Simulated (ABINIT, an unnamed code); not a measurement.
# NaI (Fm-3m): one GW calculation in two programs, part 2 of 2

Wanted: a cross-check of GW on NaI (Fm-3m) between programs and kinds of potentials.

ABINIT 10.8.3 and the unnamed code; PBE and many-body steps on it, plane waves. Known limits of the many-body steps: not at the basis limit; no spin-orbit coupling.

So far. Step 3 (Screening, 4×4×4 mesh, 70 bands, screening to 114.3 eV): Local fields lower ε∞ by 18 %. Step 4 (ABINIT, norm-conserving, Godby-Needs plasmon pole): The gap on the mesh goes from 3.64 eV to 5.43 eV, a correction of +1.79 eV.

### 6. ABINIT, norm-conserving, contour deformation

This step: G0W0 on PBE, plane waves, norm-conserving pseudopotentials.

run.abi

```
acell 3*1.0 Angstrom
rprim 
  0.000000000000 3.236400000000 3.236400000000
  3.236400000000 -0.000000000000 3.236400000000
  3.236400000000 3.236400000000 -0.000000000000
ntypat 2
znucl 11 53
natom 2
typat 1 2
xred 
  0.000000000000 0.000000000000 0.000000000000
  0.500000000000 0.500000000000 0.500000000000
pp_dirpath "pseudos"
pseudos "Na.upf, I.upf"
ecut 38
ngkpt 4 4 4
nshiftk 1
shiftk 0 0 0
kptopt 1
chksymbreak 0
istwfk *1
occopt 1
irdwfk 1
optdriver 4
nband 70
gwcalctyp 2
ecutsigx 38
symsigma 1
nkptgw 1
kptgw 
  0.0000000000 0.0000000000 0.0000000000
bdgw 
  6 12
ecuteps 4.2
irdscr 1
indata_prefix "in"
outdata_prefix "out"
tmpdata_prefix "tmp"
```

Command:

```console
$ OMP_NUM_THREADS=1 mpirun -n 4 abinit run.abi > log
```

Numbers of over 12 decimals in the logs are rounded to 6 here.

Log:

```text
.Version 10.8.3 of ABINIT. v10.8.2 released Aug 2026.

 Symmetries : space group Fm -3 m (#225); Bravais cF (face-center cubic)
[... echo of the input left out ...]
== DATASET  1 ==================================================================
-   mpi_nproc: 4, omp_nthreads: 1 (-1 if OMP is not activated)

--- !DatasetInfo
iteration_state: {dtset: 1, }
dimensions: {natom: 2, nkpt: 8, mband: 70, nsppol: 1, nspinor: 1, nspden: 1, mpw: 5124, }
cutoff_energies: {ecut:  38.0, pawecutdg:  -1.0, }
electrons: {nelect:   1.60000000E+01, charge:   0.00000000E+00, occopt:   1.00000000E+00, tsmear:   1.00000000E-02, }

 SIGMA: Calculation of the GW corrections

 Based on a program developped by R.W. Godby, V. Olevano, G. Onida, and L. Reining.
 Incorporated in ABINIT by V. Olevano, G.-M. Rignanese, and M. Torrent.
.Using double precision arithmetic ; gwpc =  8

[... cell and pseudopotentials left out ...]
--------------------------------------------------------------------------------

 ==== K-mesh for the wavefunctions ====
 Number of points in the irreducible wedge :     8
[... list of points left out ...]
 Together with 48 symmetry operations and time-reversal symmetry
 yields    64 points in the full Brillouin Zone.

 ==== Q-mesh for screening function ====
 Number of points in the irreducible wedge :     8
[... list of points left out ...]
 Together with 48 symmetry operations and time-reversal symmetry
 yields    64 points in the full Brillouin Zone.

 vcoul_init : cutoff-mode = AUXILIARY_FUNCTION
 q-points for optical limit:   1
     1)      0.000010    0.000020    0.000030
 setmesh: FFT mesh size selected  =    50x   50x   50
          total number of points  =       125000

 Number of electrons calculated from density =   16.0000; Expected =   16.0000
[...]
number of symmetry operations                      48
 number of k-points in BZ                           64
 number of q-points in BZ                           64
 number of frequencies for dSigma/dE                 9
 frequency step for dSigma/dE [eV]                0.25
 number of omega for Sigma on real axis              0
 max omega for Sigma on real axis  [eV]           0.00
 zcut for avoiding poles [eV]                     0.10

 EPSILON^-1 parameters (SCR file):
 dimension of the eps^-1 matrix on file            169
 dimension of the eps^-1 matrix used               169
 number of plane-waves for wavefunctions          5065
 number of bands                                    70
 number of q-points in IBZ                           8
 number of frequencies                              24
 number of real frequencies                         16
 number of imag frequencies                          8

 matrix elements of self-energy operator (all in [eV])

 Perturbative Calculation

--- !SelfEnergy_ee
iteration_state: {dtset: 1, }
kpoint     : [   0.000,    0.000,    0.000, ]
spin       : 1
KS_gap     :    3.639
QP_gap     :    5.408
Delta_QP_KS:    1.769
data: !SigmaeeData |
     Band     E0 <VxcDFT>   SigX SigC(E0)      Z dSigC/dE  Sig(E)    E-E0       E
        6   0.107 -11.384 -14.313   1.536   0.791  -0.264 -12.486  -1.102  -0.995
        6   0.000   0.000   0.000   0.000   0.000   0.000   0.000   0.000   0.000
        7   0.107 -11.384 -14.313   1.536   0.791  -0.264 -12.486  -1.102  -0.995
[...]
12   8.073  -7.141  -3.086  -3.166   0.817  -0.224  -6.415   0.726   8.799
       12   0.000   0.000   0.000  -0.001   0.000   0.000  -0.001  -0.001  -0.001

== END DATASET(S) ==============================================================
================================================================================

 -outvars: echo values of variables after computation  --------
           etotal      0.0000000000E+00
            nband          70
             nkpt           8
          spgroup         225
 [... the other variables as echoed above ...]

 Calculation completed.
```

This step gave:

* G0W0 gap on the points computed: 5.407 eV
* starting gap on the mesh: 3.639 eV
* k of the valence top: 0, 0, 0
* k of the conduction bottom: 0, 0, 0
* Z at the valence top: 0.791
* Z at the conduction bottom: 0.834
* least direct G0W0 gap on the computed points: 5.407 eV

Against G0W0 in ABINIT (4×4×4 mesh, 70 bands, screening to 114.3 eV, Godby-Needs plasmon pole), the gap moves by −0.019 eV.

### 7. The unnamed code, norm-conserving, Godby-Needs plasmon pole

This step: unnamed code; G0W0 on PBE, plane waves, norm-conserving pseudopotentials.

G0W0 replaces the xc potential by the self-energy, built once from these orbitals. Only a window of levels is corrected, while the sums run over the empty bands that the input names.

input.yaml

```yaml
crystal:
  lattice:
    - [0.0, 3.2364, 3.2364]
    - [3.2364, 0.0, 3.2364]
    - [3.2364, 3.2364, 0.0]
  atoms:
    - { symbol: Na, position: [0.0, 0.0, 0.0] }
    - { symbol: I, position: [0.5, 0.5, 0.5] }
kpoints:
  mp_grid: { grid: [4, 4, 4] }
hamiltonian:
  xc: pbe
  pseudopotentials: { kind: nc, accuracy: standard }
scf:
  occupations: { method: fixed }
gw:
  n_empty_bands: 62
  ecut_chi: 114.29
  qp_bands: [v2, c2]
  qp_kpoints: [[0.0, 0.0, 0.0]]
  screening: { model: godby_needs }
  pair_densities: pseudo
  plasmon_pole_fit_frequency: 18.0389
basis:
  ecutwfc: 1034.03
```

Command:

```console
$ dft run input.yaml --threads 4 --pin off --max-ram 5529MiB --backend cpu --events-out ev --progress --plain --runs-dir out
```

Log:

```text
Warning: basis.ecutwfc = 1034.03 eV is below the records' recommended 1197.300995 eV, and the density's cutoff is lower with it unless basis.ecutrho_ratio is high enough to keep the records' density cutoff: compare with a run at a higher cutoff
Engine: dft, aarch64-unknown-linux-gnu
Pseudopotentials: kind: nc
Pseudopotential: Na, nc, valence charge 9, recommended cutoff 1197.300995 eV (normal), Na.nc.paw (PseudoDojo's, or run here from an input of PseudoDojo's; its table is named by hamiltonian.pseudopotentials.accuracy)
Pseudopotential: I, nc, valence charge 7, recommended cutoff 952.398519 eV (normal), I.nc.paw (PseudoDojo's, or run here from an input of PseudoDojo's; its table is named by hamiltonian.pseudopotentials.accuracy)
Functional definition: PBE
  parameter kappa = 0.804
  parameter beta = 0.066725
  exchange = pbe_x(kappa = kappa, mu = beta*pi^2/3)
  correlation = pbe_c(beta = beta)
Crystal: 2 atoms, lattice volume = 67.798 Å³
Basis set: ecut = 1034.03 eV, 5065 PW (Γ)
Bands: 12, of which v1, the nominal top of the filled ones, is band 8 counted from 1 (7 counted from 0)
Symmetry: 48 space group operations
Space group: Fm-3m (ITA 225), of the structure as read, at distance tolerance 4.1e-5 Å
k-points: 8 of 64
Non-local potential: Na, projectors of the file, l = 0: 2, l = 1: 2
Non-local potential: I, projectors of the file, l = 0: 2, l = 1: 2, l = 2: 2, l = 3: 2
Initial density: superposition of atomic densities (chi_scale 0.1, normalization cell, long waves kept (reshape's long-wave potential 0.00 eV rms))
Initial wavefunctions: pseudopotential atomic-orbital guess
Functional: x = pbe(κ = 0.804, μ = 0.219515), c = pbe(β = 0.066725)
SCF iter   1: F=—  HF=-1599.198805 eV  |F-HF|=—  |Δ(HF+E_count)|=         —  Δρ=5.25e-2  dr2=1.22e0  ethr=3.10e-3  ⟨swp⟩=4.9  Hψ=498  notcnv=0  defer=9
preconditioner: auto → none  [insulator: Δε(μ)=2.966 eV  Ē_g=10.091 eV  n_scr=14 (ndim 8)  ℏωp=12.8 eV  f_vac=0.000  ε∞_Penn≈2.6]
SCF iter   2: F=—  HF=-1598.573465 eV  |F-HF|=—  |Δ(HF+E_count)|=   6.25e-1  Δρ=1.01e-2  dr2=5.91e-2  ethr=3.10e-3  ⟨swp⟩=2.9  Hψ=260  notcnv=0  defer=12
SCF iter   3: F=—  HF=-1598.554536 eV  |F-HF|=—  |Δ(HF+E_count)|=   1.89e-2  Δρ=4.89e-3  dr2=5.97e-3  ethr=3.69e-4  ⟨swp⟩=2.0  Hψ=172  notcnv=0  defer=12
SCF iter   4: F=—  HF=-1598.555422 eV  |F-HF|=—  |Δ(HF+E_count)|=   8.86e-4  Δρ=4.32e-4  dr2=2.13e-4  ethr=3.73e-5  ⟨swp⟩=2.5  Hψ=150  notcnv=0  defer=12
SCF iter   5: F=—  HF=-1598.555483 eV  |F-HF|=—  |Δ(HF+E_count)|=   6.05e-5  Δρ=1.14e-4  dr2=8.56e-6  ethr=1.33e-6  ⟨swp⟩=2.0  Hψ=148  notcnv=0  defer=12
SCF iter   6: F=—  HF=-1598.555496 eV  |F-HF|=—  |Δ(HF+E_count)|=   1.34e-5  Δρ=1.54e-5  dr2=1.29e-7  ethr=5.35e-8  ⟨swp⟩=2.0  Hψ=128  notcnv=0  defer=12
SCF iter   7: F=-1598.555496 eV  HF=-1598.555496 eV  |F-HF|=6.53e-10  |Δ(HF+E_count)|=   3.87e-8  Δρ=3.95e-6  dr2=4.54e-9  ethr=6.25e-10  ⟨swp⟩=6.4  Hψ=447  notcnv=0
SCF 1 converged in 7 iterations: F = -1598.555496 eV  dr2 = 4.54e-9
NSCF: frozen V_eff on 8 k-points
G₀W₀ screening: q 1/8
[... further progress lines ...]
NSCF: frozen V_eff on 1 k-points
SCF converged after 7 iterations
Free energy (F): -1598.555496 eV
Harris-Foulkes:  -1598.555496 eV  (|F-HF|=6.53e-10)
Internal energy: -1598.555496 eV  (E = F + TS)
E sigma→0 (E₀):  -1598.555496 eV
Fermi energy:    1.809048 eV
--- Per-component energies (eV) ---
  E_band       = -234.101450
  E_kinetic    = 844.066587
  E_local      = -1563.328595  (includes V_loc(G=0)·N_el)
  E_nonlocal   = -350.692045
  E_hartree    = 583.437824
  E_xc         = -296.332528
  E_vxc        = -331.024978  (∫ρ·V_xc dr)
  E_ewald      = -815.706739
  E_smearing   = -0.000000  (= −TS)
  E_closure    = 0.000000  (closes the sum)
  Σ components = -1598.555496   (vs F -1598.555496, Δ=0.00e0)
--- Band table (eV; the first three rows and the last of 8) ---
  k-point 0: bands = [... 4 lower, -9.2085, 1.8090, 1.8090, 1.8090, 5.4431, 9.7729, 9.7729, 9.7729]
  k-point 1: bands = [... 4 lower, -9.0585, 0.5189, 1.6628, 1.6628, 6.7316, 9.3242, 9.8024, 9.8024]
  k-point 2: bands = [... 4 lower, -8.8960, -0.3700, 1.5290, 1.5290, 6.9016, 9.2732, 9.2732, 10.5384]
  k-point 7: bands = [... 4 lower, -8.8105, 0.4034, 0.4034, 0.8781, 7.6368, 9.3059, 9.3059, 9.7275]
--- G₀W₀: ω_p = 18.0389 eV, 64 q-points, 62 empty bands' worth ---
  eigenvalues of the whole cell's RPA ε∞ on this k-mesh (on a slab, of 1 + 4πα/V) = 3.2032, 3.2032, 3.2032; static W/v taken at q = 0 is 0.312187
  GN-PPA: 375724/2266941 pairs with Re ω̃² < 0 across q-mesh
  bands read: the sum over 70 bands ends inside a degenerate multiplet in 1 slot, whose members it reads at an even weight; the widest, k=6: bands 70 to 71 (counted from 1) at 1/2 each
    ik  band        ε_KS         Σx   Σc(E_QP)       V_xc       Z   E_QP_lin       E_QP  E_QP is
     0     7      1.8090   -14.4125     1.8532   -11.3836  0.8002     0.6214     0.6333  root
     0     8      1.8090   -14.4125     1.8532   -11.3836  0.8002     0.6214     0.6333  root
     0     9      5.4431    -3.6178    -3.0667    -7.3161  0.8381     6.0776     6.0747  root
     0    10      9.7729    -3.0870    -3.3569    -7.1426  0.8249    10.4757    10.4716  root
```

Wall time 6.8 s (4 threads); peak memory 0.43 GiB; 25 s of CPU time.

Reading the cycles: dr2 is the Hartree energy of the density residual (eV), the measure of convergence; HF is the Harris–Foulkes estimate of the energy, which meets the free energy F at convergence.

This step gave:

```
G0W0 gap on the points computed : 5.441 eV
starting gap on the mesh        : 3.634 eV
Z at the valence top            : 0.8002
Z at the conduction bottom      : 0.8381
k of the valence top            : 0, 0, 0
k of the conduction bottom      : 0, 0, 0
gap by the linearised equation  : 5.456 eV
```

Against G0W0 in ABINIT (4×4×4 mesh, 70 bands, screening to 114.3 eV, Godby-Needs plasmon pole), the gap moves by +0.015 eV.

### 8. The unnamed code, PAW, contour deformation

This step: G0W0 on PBE, plane waves, PAW.

input.yaml, the sections that differ from step 7:

```yaml
hamiltonian:
  xc: pbe
gw:
  n_empty_bands: 62
  ecut_chi: 114.29
  qp_bands: [v2, c2]
  qp_kpoints: [[0.0, 0.0, 0.0]]
  screening: { model: contour_deformation }
# crystal, kpoints, scf: as in step 7
# basis: removed
```

Log:

```text
[...]
Crystal: 2 atoms, lattice volume = 67.798 Å³
Basis set: ecut = 420 eV, 1363 PW (Γ)
Bands: 17, of which v1, the nominal top of the filled ones, is band 13 counted from 1 (12 counted from 0)
Symmetry: 48 space group operations
[...]
k-points: 8 of 64
[...]
SCF iter   1: F=—  HF=-9001.877174 eV  |F-HF|=—  |Δ(HF+E_count)|=         —  Δρ=6.27e-4  dr2=6.17e-4  ethr=1.77e-3  ⟨swp⟩=5.1  Hψ=604  notcnv=0  defer=12
[...]
SCF iter   8: F=-9001.877046 eV  HF=-9001.877046 eV  |F-HF|=6.03e-8  |Δ(HF+E_count)|=   1.11e-7  Δρ=7.16e-6  dr2=8.25e-8  ethr=3.85e-10  ⟨swp⟩=4.5  Hψ=562  notcnv=0
SCF 1 converged in 8 iterations: F = -9001.877046 eV  dr2 = 8.25e-8
[...]
NSCF: frozen V_eff on 8 k-points
G₀W₀ screening: q 1/8
[... further progress lines ...]
[...]
SCF converged after 8 iterations
Free energy (F): -9001.877046 eV
[...]
Internal energy: -9001.877046 eV  (E = F + TS)
E sigma→0 (E₀):  -9001.877046 eV
Fermi energy:    3.038382 eV
[...]
--- Band table (eV; the first three rows and the last of 8) ---
  k-point 0: bands = [... 9 lower, -7.9769, 3.0384, 3.0384, 3.0384, 6.6804, 10.9971, 10.9971, 10.9971]
  k-point 1: bands = [... 9 lower, -7.8268, 1.7488, 2.8918, 2.8918, 7.9672, 10.5540, 11.0290, 11.0290]
  k-point 2: bands = [... 9 lower, -7.6643, 0.8599, 2.7576, 2.7576, 8.1358, 10.5021, 10.5021, 11.7694]
  k-point 7: bands = [... 9 lower, -7.5788, 1.6331, 1.6331, 2.1075, 8.8669, 10.5348, 10.5348, 10.9589]
--- G₀W₀: contour deformation, 6 samples at zero and on the imaginary axis and 2 off it, 64 q-points, 62 empty bands' worth ---
[...]
0    12      3.0384   -17.5614     1.9372   -14.5415  0.7932     1.9389     1.9556  root
     0    13      3.0384   -17.5614     1.9372   -14.5415  0.7932     1.9389     1.9556  root
     0    14      6.6804    -5.2755    -3.0896    -9.0709  0.8336     7.3915     7.3862  root
     0    15     10.9971    -3.7357    -3.3496    -7.8644  0.8162    11.7853    11.7763  root
```

Run time: 5.3 s. Hardware: 4 threads; peak memory 0.32 GiB; 18 s of CPU time.

This step gave:

| Property | Result |
| --- | --- |
| G0W0 gap on the points computed | 5.431 eV |
| starting gap on the mesh | 3.642 eV |
| Z at the valence top | 0.7932 |
| Z at the conduction bottom | 0.8336 |
| k of the valence top | 0, 0, 0 |
| k of the conduction bottom | 0, 0, 0 |
| gap by the linearised equation | 5.453 eV |

Against G0W0 in ABINIT (4×4×4 mesh, 70 bands, screening to 114.3 eV, contour deformation), the gap moves by +0.024 eV.

### 9. The unnamed code, norm-conserving, contour deformation

This step: G0W0 on PBE, plane waves, norm-conserving pseudopotentials.

Changes to input.yaml since step 8:

```diff
@@ -12,2 +12,3 @@
   xc: pbe
+  pseudopotentials: { kind: nc, accuracy: standard }
 scf:
@@ -20 +21,4 @@
   screening: { model: contour_deformation }
+  pair_densities: pseudo
+basis:
+  ecutwfc: 1034.03
```

Log:

```text
[...]
Crystal: 2 atoms, lattice volume = 67.798 Å³
Basis set: ecut = 1034.03 eV, 5065 PW (Γ)
Bands: 12, of which v1, the nominal top of the filled ones, is band 8 counted from 1 (7 counted from 0)
Symmetry: 48 space group operations
[...]
k-points: 8 of 64
[...]
k-point 7: bands = [... 4 lower, -8.8105, 0.4034, 0.4034, 0.8781, 7.6368, 9.3059, 9.3059, 9.7275]
[...]
0     7      1.8090   -14.4125     1.8649   -11.3836  0.7877     0.6257     0.6451  root
     0     8      1.8090   -14.4125     1.8649   -11.3836  0.7877     0.6257     0.6451  root
     0     9      5.4431    -3.6178    -3.0706    -7.3161  0.8312     6.0749     6.0707  root
     0    10      9.7729    -3.0870    -3.3653    -7.1426  0.8131    10.4702    10.4632  root
[key lines of the parts left out:]
SCF converged after 7 iterations
Free energy (F): -1598.555496 eV
Fermi energy:    1.809048 eV
```

Wall time 7.6 s (4 threads); peak memory 0.43 GiB; 28 s of CPU time.

This step gave:

* G0W0 gap on the points computed: 5.426 eV
* starting gap on the mesh: 3.634 eV
* k of the valence top: 0, 0, 0
* k of the conduction bottom: 0, 0, 0
* gap by the linearised equation: 5.449 eV

Against G0W0 in ABINIT (4×4×4 mesh, 70 bands, screening to 114.3 eV, contour deformation), the gap moves by +0.019 eV.

### 10. Side by side

Times are wall times on the hardware named with each run, good to a factor of about two.

```csv
run,mesh,bands,screening cutoff (eV),DFT gap (eV),gap on the mesh (eV),direct (eV),ε∞ used,time
"ABINIT, norm-conserving, Godby-Needs plasmon pole",4×4×4,70,114.3,3.639,5.426,5.426,3.23,-
"ABINIT, norm-conserving, contour deformation",4×4×4,70,114.3,3.639,5.407,5.407,3.26,-
"unnamed code, norm-conserving, Godby-Needs plasmon pole",4×4×4,70,114.29,3.634,5.441,-,3.20,6.8 s
"unnamed code, PAW, contour deformation",4×4×4,75,114.29,3.642,5.431,-,3.20,5.3 s
"unnamed code, norm-conserving, contour deformation",4×4×4,70,114.29,3.634,5.426,-,3.20,7.6 s
```

### 11. Results

| Quantity | Value |
| --- | --- |
| ABINIT, norm-conserving, Godby-Needs plasmon pole | 5.426 eV |
| ABINIT, norm-conserving, contour deformation | 5.407 eV |
| unnamed code, norm-conserving, Godby-Needs plasmon pole | 5.441 eV |
| unnamed code, PAW, contour deformation | 5.431 eV |
| unnamed code, norm-conserving, contour deformation | 5.426 eV |
| known limits | not at the basis limit; no spin-orbit coupling |

What this shows: unnamed code, norm-conserving, Godby-Needs plasmon pole lies +0.015 eV from ABINIT, norm-conserving, Godby-Needs plasmon pole; the starts differ by −0.005 eV and the shifts by +0.021 eV. The unnamed code solves the quasiparticle equation for its root while ABINIT linearises it; linearised, the unnamed code gives 5.456 eV, +0.030 eV from ABINIT. The unnamed code, PAW, contour deformation lies +0.024 eV from ABINIT, norm-conserving, contour deformation; the starts differ by +0.003 eV and the shifts by +0.021 eV. The unnamed code solves the quasiparticle equation for its root while ABINIT linearises it; linearised, the unnamed code gives 5.453 eV, +0.046 eV from ABINIT. The unnamed code, norm-conserving, contour deformation lies +0.019 eV from ABINIT, norm-conserving, contour deformation; the starts differ by −0.005 eV and the shifts by +0.024 eV. The unnamed code solves the quasiparticle equation for its root while ABINIT linearises it; linearised, the unnamed code gives 5.449 eV, +0.042 eV from ABINIT. Rows with PAW differ in potentials and in the treatment of core-valence exchange; only pairs with norm-conserving files and the same frequency model test the programs themselves. The unnamed code builds its density on the GW mesh itself and its time holds the whole chain; ABINIT read a density from a denser mesh. Bands and cutoff are finite, so the gap is not at the basis limit. The miss can reach some tenths of an eV and take either sign; the mesh is an error of its own. In the G0W0 runs levels were corrected at 1 k point alone, so a gap called «on the mesh» is the least over those, and an edge elsewhere would be missed. The many-body steps are scalar-relativistic: spin-orbit coupling is not in them.

[Paths, hosts, dates, memory and timing lines, banners, echoed tables and standing remarks are left out of the program output.]

[Logs are printed without paths, hosts, clocks, repeated set-up lines and the standing remarks that a program may print on its own settings, such as how far it seeks lower states.]

[Runs of the session that timed out or met a known fault of the program may be left out.]

[Hosts, paths, dates, database ids (printed as entryN), source tags and the programs' standing remarks are cut or masked in the printed files.]

[G0W0 gaps are taken among the corrected bands and points alone; a level outside them can change the order at an edge.]

[Where the unnamed code stands beside ABINIT at settings called matched, ABINIT's density can come from a denser mesh and the files from another edition; pairs whose starting gaps differed by over 0.03 eV were left out, so agreement reads better than it is.]
